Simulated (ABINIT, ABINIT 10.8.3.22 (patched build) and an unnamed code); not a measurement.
# BN (Qingsongite): one GW calculation in two programs

At matched settings, how closely do two programs agree for BN (Qingsongite)?

Program: ABINIT 10.8.3.22 (patched build) and the unnamed code. Level of theory: LDA and many-body steps on it, plane waves. Results are calculated unless marked as measured.

Most raw output is cut from this account.

## Step 1: Set-up

Symmetry: F-43m, No. 216, cubic system. The conventional cell has a = 3.615 Å, b = 3.615 Å, c = 3.615 Å, α = 90.00°, β = 90.00°, γ = 90.00°. B has 4 N at 1.57 Å nearest. Nearest to N lie 4 B at 1.57 Å. Farther neighbours and most contacts between anions are not listed.

Structure file:

```cif
data_structure
_symmetry_space_group_name_H-M 'P 1'
_symmetry_Int_Tables_number 1
_cell_length_a 2.5562
_cell_length_b 2.5562
_cell_length_c 2.5562
_cell_angle_alpha 60.000
_cell_angle_beta 60.000
_cell_angle_gamma 60.000
_cell_volume 11.81
loop_
_atom_site_label
_atom_site_type_symbol
_atom_site_fract_x
_atom_site_fract_y
_atom_site_fract_z
_atom_site_occupancy
B1 B 0.00000 0.00000 0.00000 1
N2 N 0.25000 0.25000 0.25000 1
```

The cell and positions come from the Crystallography Open Database and are kept as given unless a step says otherwise.

## Step 2: Empty states on the mesh, 6×6×6 mesh, 85 bands

This step: ABINIT 10.8.3.22 (patched build); DFT, LDA, plane waves, norm-conserving pseudopotentials.

The sums over transitions need many empty states on a uniform mesh; this step solves for them.

run.abi reads:

```
acell 3*1.0 Angstrom
rprim 
  -0.000000000000 1.807500000000 1.807500000000
  1.807500000000 0.000000000000 1.807500000000
  1.807500000000 1.807500000000 -0.000000000000
ntypat 2
znucl 5 7
natom 2
typat 1 2
xred 
  0.000000000000 0.000000000000 0.000000000000
  0.250000000000 0.250000000000 0.250000000000
pp_dirpath "pseudos"
pseudos "B.upf, N.upf"
ecut 36
ngkpt 6 6 6
nshiftk 1
shiftk 0 0 0
kptopt 1
chksymbreak 0
iscf -2
irdden 1
istwfk *1
nband 85
nbdbuf 6
tolwfr 1e-09
nstep 60
prtvol 0
indata_prefix "in"
outdata_prefix "out"
tmpdata_prefix "tmp"
```

On the command line:

```
abinit run.abi > log
```

Numbers from this step:

- gap: 4.420 eV
- k of the valence top: 0, 0, 0
- k of the conduction bottom: 0.5, 0.5, 0
- least direct gap: 8.748 eV
- k points computed: 16
- lowest point of the top converged band, above the valence top: 178.8490 eV

On this mesh the gap is 4.420 eV.

The density comes from a self-consistent run that is not shown.

## Step 3: Screening, 6×6×6 mesh, 34 bands, screening to 141.5 eV

The RPA dielectric matrix is built and inverted for each q.

This step: RPA screening on LDA, plane waves, norm-conserving pseudopotentials.

run.abi, as its differences from that of step 2:

```diff
@@ -20,10 +20,11 @@
 chksymbreak 0
-iscf -2
-irdden 1
 istwfk *1
-nband 85
-nbdbuf 6
-tolwfr 1e-09
-nstep 60
-prtvol 0
+occopt 1
+irdwfk 1
+optdriver 3
+nband 34
+ecuteps 5.2
+inclvkb 2
+awtr 1
+symchi 1
 indata_prefix "in"
```

On the command line:

```
abinit run.abi > log
```

This step gave:

- ε∞ with local fields, on this mesh, along the program's q direction: 4.443
- the same without local fields: 4.788
- plasma frequency: 30.56 eV
- plane waves in the screening matrix: 59

Local fields lower ε∞ by 7 %. On a Γ-centred mesh this coarse the value itself is usually too large, while a short band sum pulls it down.

## Step 4: ABINIT, norm-conserving, Godby-Needs plasmon pole

The self-energy is evaluated for the states that the input lists, and the levels follow from it, in one-shot runs by the linearised quasiparticle equation.

This step: G0W0 on LDA, plane waves, norm-conserving pseudopotentials.

run.abi, as its differences from that of step 3:

```diff
@@ -23,8 +23,17 @@
 irdwfk 1
-optdriver 3
+optdriver 4
 nband 34
+gwcalctyp 0
+ecutsigx 36
+symsigma 1
+nkptgw 2
+kptgw 
+  0.0000000000 0.0000000000 0.0000000000
+  0.5000000000 0.5000000000 0.0000000000
+bdgw 
+  2 7
+  3 6
 ecuteps 5.2
-inclvkb 2
-awtr 1
-symchi 1
+irdscr 1
+ppmodel 1
 indata_prefix "in"
```

On the command line:

```
abinit run.abi > log
```

This step gave:

- G0W0 gap on the points computed: 6.096 eV
- starting gap on the mesh: 4.420 eV
- k of the valence top: 0, 0, 0
- k of the conduction bottom: 0.5, 0.5, 0
- Z at the valence top: 0.829
- Z at the conduction bottom: 0.854
- least direct G0W0 gap on the computed points: 10.88 eV

The gap on the mesh goes from 4.42 eV to 6.10 eV, a correction of +1.68 eV.

## Step 5: Screening, 6×6×6 mesh, 34 bands, screening to 141.5 eV

This step: RPA screening on LDA, plane waves, norm-conserving pseudopotentials.

run.abi, as its differences from that of step 4:

```diff
@@ -23,17 +23,14 @@
 irdwfk 1
-optdriver 4
+optdriver 3
 nband 34
-gwcalctyp 0
-ecutsigx 36
-symsigma 1
-nkptgw 2
-kptgw 
-  0.0000000000 0.0000000000 0.0000000000
-  0.5000000000 0.5000000000 0.0000000000
-bdgw 
-  2 7
-  3 6
 ecuteps 5.2
-irdscr 1
-ppmodel 1
+inclvkb 2
+awtr 1
+symchi 1
+gwcalctyp 2
+nfreqre 16
+freqremax 40 eV
+nfreqim 8
+spmeth 1
+nomegasf 120
 indata_prefix "in"
```

On the command line:

```
abinit run.abi > log
```

Numbers from this step:

| Property | Result |
| --- | --- |
| ε∞ with local fields, on this mesh, along the program's q direction | 4.45 |
| the same without local fields | 4.796 |
| plasma frequency | 30.56 eV |
| plane waves in the screening matrix | 59 |

## Step 6: ABINIT, norm-conserving, contour deformation

This step: G0W0 on LDA, plane waves, norm-conserving pseudopotentials.

run.abi, as its differences from that of step 5:

```diff
@@ -23,14 +23,16 @@
 irdwfk 1
-optdriver 3
+optdriver 4
 nband 34
+gwcalctyp 2
+ecutsigx 36
+symsigma 1
+nkptgw 2
+kptgw 
+  0.0000000000 0.0000000000 0.0000000000
+  0.5000000000 0.5000000000 0.0000000000
+bdgw 
+  2 7
+  3 6
 ecuteps 5.2
-inclvkb 2
-awtr 1
-symchi 1
-gwcalctyp 2
-nfreqre 16
-freqremax 40 eV
-nfreqim 8
-spmeth 1
-nomegasf 120
+irdscr 1
 indata_prefix "in"
```

On the command line:

```
abinit run.abi > log
```

Numbers from this step:

```yaml
g0w0_gap_on_the_points_computed: 6.153 eV
starting_gap_on_the_mesh: 4.420 eV
k_of_the_valence_top: 0, 0, 0
k_of_the_conduction_bottom: 0.5, 0.5, 0
z_at_the_valence_top: 0.825
z_at_the_conduction_bottom: 0.852
least_direct_g0w0_gap_on_the_computed_points: 10.93 eV
```

Against G0W0 in ABINIT (6×6×6 mesh, 34 bands, screening to 141.5 eV, Godby-Needs plasmon pole), the gap moves by +0.057 eV.

## Step 7: unnamed code, norm-conserving, Godby-Needs plasmon pole

This step: unnamed code; G0W0 on LDA, plane waves, norm-conserving pseudopotentials.

Now the one-shot GW correction: screening in the RPA, then the self-energy of the levels asked for.

input.yaml reads:

```yaml
crystal:
  lattice:
    - [0.0, 1.8075, 1.8075]
    - [1.8075, 0.0, 1.8075]
    - [1.8075, 1.8075, 0.0]
  atoms:
    - { symbol: B, position: [0.0, 0.0, 0.0] }
    - { symbol: "N", position: [0.25, 0.25, 0.25] }
kpoints:
  mp_grid: { grid: [6, 6, 6] }
hamiltonian:
  xc: lda
  pseudopotentials: { kind: nc, accuracy: standard }
scf:
  occupations: { method: fixed }
gw:
  n_empty_bands: 30
  ecut_chi: 141.5
  qp_bands: [v2, c2]
  qp_kpoints: [[0.0, 0.0, 0.0], [0.5, 0.5, 0.0]]
  screening: { model: godby_needs }
  pair_densities: pseudo
  plasmon_pole_fit_frequency: 30.5612
basis:
  ecutwfc: 979.61
```

On the command line:

```
dft run input.yaml --threads 1 --pin off --max-ram 1382MiB --backend cpu --events-out ev --progress --plain --runs-dir out
```

The job ended after 5.1 s (1 thread; peak memory 0.24 GiB).

Numbers from this step:

* G0W0 gap on the points computed: 6.103 eV
* starting gap on the mesh: 4.418 eV
* Z at the valence top: 0.8285
* Z at the conduction bottom: 0.8538
* k of the valence top: 0, 0, 0
* k of the conduction bottom: 0, -0.5, -0.5
* gap by the linearised equation: 6.107 eV

Against G0W0 in ABINIT (6×6×6 mesh, 34 bands, screening to 141.5 eV, Godby-Needs plasmon pole), the gap moves by +0.007 eV.

## Step 8: unnamed code, PAW, contour deformation

This step: G0W0 on LDA, plane waves, PAW.

input.yaml, the sections that differ from step 7:

```yaml
hamiltonian:
  xc: lda
gw:
  n_empty_bands: 30
  ecut_chi: 141.5
  qp_bands: [v2, c2]
  qp_kpoints: [[0.0, 0.0, 0.0], [0.5, 0.5, 0.0]]
  screening: { model: contour_deformation }
# crystal, kpoints, scf: as in step 7
# basis: removed
```

The job ended after 2.9 s (1 thread; peak memory 0.24 GiB).

This step gave:

```yaml
g0w0_gap_on_the_points_computed: 5.939 eV
starting_gap_on_the_mesh: 4.358 eV
z_at_the_valence_top: 0.8255
z_at_the_conduction_bottom: 0.8522
k_of_the_valence_top: 0, 0, 0
k_of_the_conduction_bottom: 0, -0.5, -0.5
gap_by_the_linearised_equation: 5.944 eV
```

Against G0W0 in ABINIT (6×6×6 mesh, 34 bands, screening to 141.5 eV, contour deformation), the gap moves by −0.214 eV.

## Step 9: unnamed code, norm-conserving, contour deformation

This step: G0W0 on LDA, plane waves, norm-conserving pseudopotentials.

input.yaml, as its differences from that of step 8:

```diff
@@ -12,2 +12,3 @@
   xc: lda
+  pseudopotentials: { kind: nc, accuracy: standard }
 scf:
@@ -20 +21,4 @@
   screening: { model: contour_deformation }
+  pair_densities: pseudo
+basis:
+  ecutwfc: 979.61
```

Run time: 5.7 s. Hardware: 1 thread; peak memory 0.23 GiB.

This step gave:

* G0W0 gap on the points computed: 6.133 eV
* starting gap on the mesh: 4.418 eV
* k of the valence top: 0, 0, 0
* k of the conduction bottom: 0, -0.5, -0.5
* gap by the linearised equation: 6.138 eV

Against G0W0 in ABINIT (6×6×6 mesh, 34 bands, screening to 141.5 eV, contour deformation), the gap moves by −0.020 eV.

## Step 10: Side by side

Times are wall times on the hardware named with each run, good to a factor of about two.

```
                                              run   mesh  bands  screening cutoff (eV)  DFT gap (eV)  gap on the mesh (eV)  direct (eV)  ε∞ used   time
ABINIT, norm-conserving, Godby-Needs plasmon pole  6×6×6     34                  141.5         4.420                 6.096       10.880     4.44      -
     ABINIT, norm-conserving, contour deformation  6×6×6     34                  141.5         4.420                 6.153       10.926     4.45      -
unnamed code, norm-conserving, Godby-Needs plasmon pole  6×6×6     34                  141.5         4.418                 6.103            -     4.44  5.1 s
                unnamed, PAW, contour deformation  6×6×6     34                  141.5         4.358                 5.939            -     4.51  2.9 s
    unnamed, norm-conserving, contour deformation  6×6×6     34                  141.5         4.418                 6.133            -     4.44  5.7 s
```

## Step 11: Summary of results

| Property | Result |
| --- | --- |
| ABINIT, norm-conserving, Godby-Needs plasmon pole | 6.096 eV |
| ABINIT, norm-conserving, contour deformation | 6.153 eV |
| unnamed code, norm-conserving, Godby-Needs plasmon pole | 6.103 eV |
| unnamed code, PAW, contour deformation | 5.939 eV |
| unnamed code, norm-conserving, contour deformation | 6.133 eV |
| known limits | not at the basis limit; coarse k mesh |

**Reading.** The unnamed code, norm-conserving, Godby-Needs plasmon pole lies +0.007 eV from ABINIT, norm-conserving, Godby-Needs plasmon pole; the starts differ by −0.002 eV and the shifts by +0.009 eV. The unnamed code solves the quasiparticle equation for its root while ABINIT linearises it; linearised, the unnamed code gives 6.107 eV, +0.011 eV from ABINIT. The unnamed code, PAW, contour deformation lies −0.214 eV from ABINIT, norm-conserving, contour deformation; the starts differ by −0.061 eV and the shifts by −0.153 eV. The unnamed code solves the quasiparticle equation for its root while ABINIT linearises it; linearised, the unnamed code gives 5.944 eV, −0.209 eV from ABINIT. The unnamed code, norm-conserving, contour deformation lies −0.020 eV from ABINIT, norm-conserving, contour deformation; the starts differ by −0.002 eV and the shifts by −0.018 eV. The unnamed code solves the quasiparticle equation for its root while ABINIT linearises it; linearised, the unnamed code gives 6.138 eV, −0.015 eV from ABINIT. Rows with PAW differ in potentials and in the treatment of core-valence exchange; only pairs with norm-conserving files and the same frequency model test the programs themselves. The unnamed code builds its density on the GW mesh itself and its time holds the whole chain; ABINIT read a density from a denser mesh. Bands and cutoff are finite, so the gap is not at the basis limit. The miss can reach some tenths of an eV and take either sign; the mesh is an error of its own. In the G0W0 runs levels were corrected at 2 k points alone, so a gap called «on the mesh» is the least over those, and an edge elsewhere would be missed. The 6×6×6 mesh is coarse for this cell (its supercell is 15 Å along the shortest edge). The RPA ε∞ on it, from the LDA start, is 4.44; such meshes misread the long-range screening, most where the gap is narrow.

[Paths, hosts, dates, memory and timing lines, banners, echoed tables and standing remarks are left out of the program output.]

[Logs are printed without paths, hosts, clocks, repeated set-up lines and the standing remarks that a program may print on its own settings, such as how far it seeks lower states.]

[Runs of the session that timed out or met a known fault of the program may be left out.]

[Hosts, paths, dates, database ids (printed as entryN), source tags and the programs' standing remarks are cut or masked in the printed files.]

[G0W0 gaps are taken among the corrected bands and points alone; a level outside them can change the order at an edge.]

[Where the unnamed code stands beside ABINIT at settings called matched, ABINIT's density can come from a denser mesh and the files from another edition; pairs whose starting gaps differed by over 0.03 eV were left out, so agreement reads better than it is.]
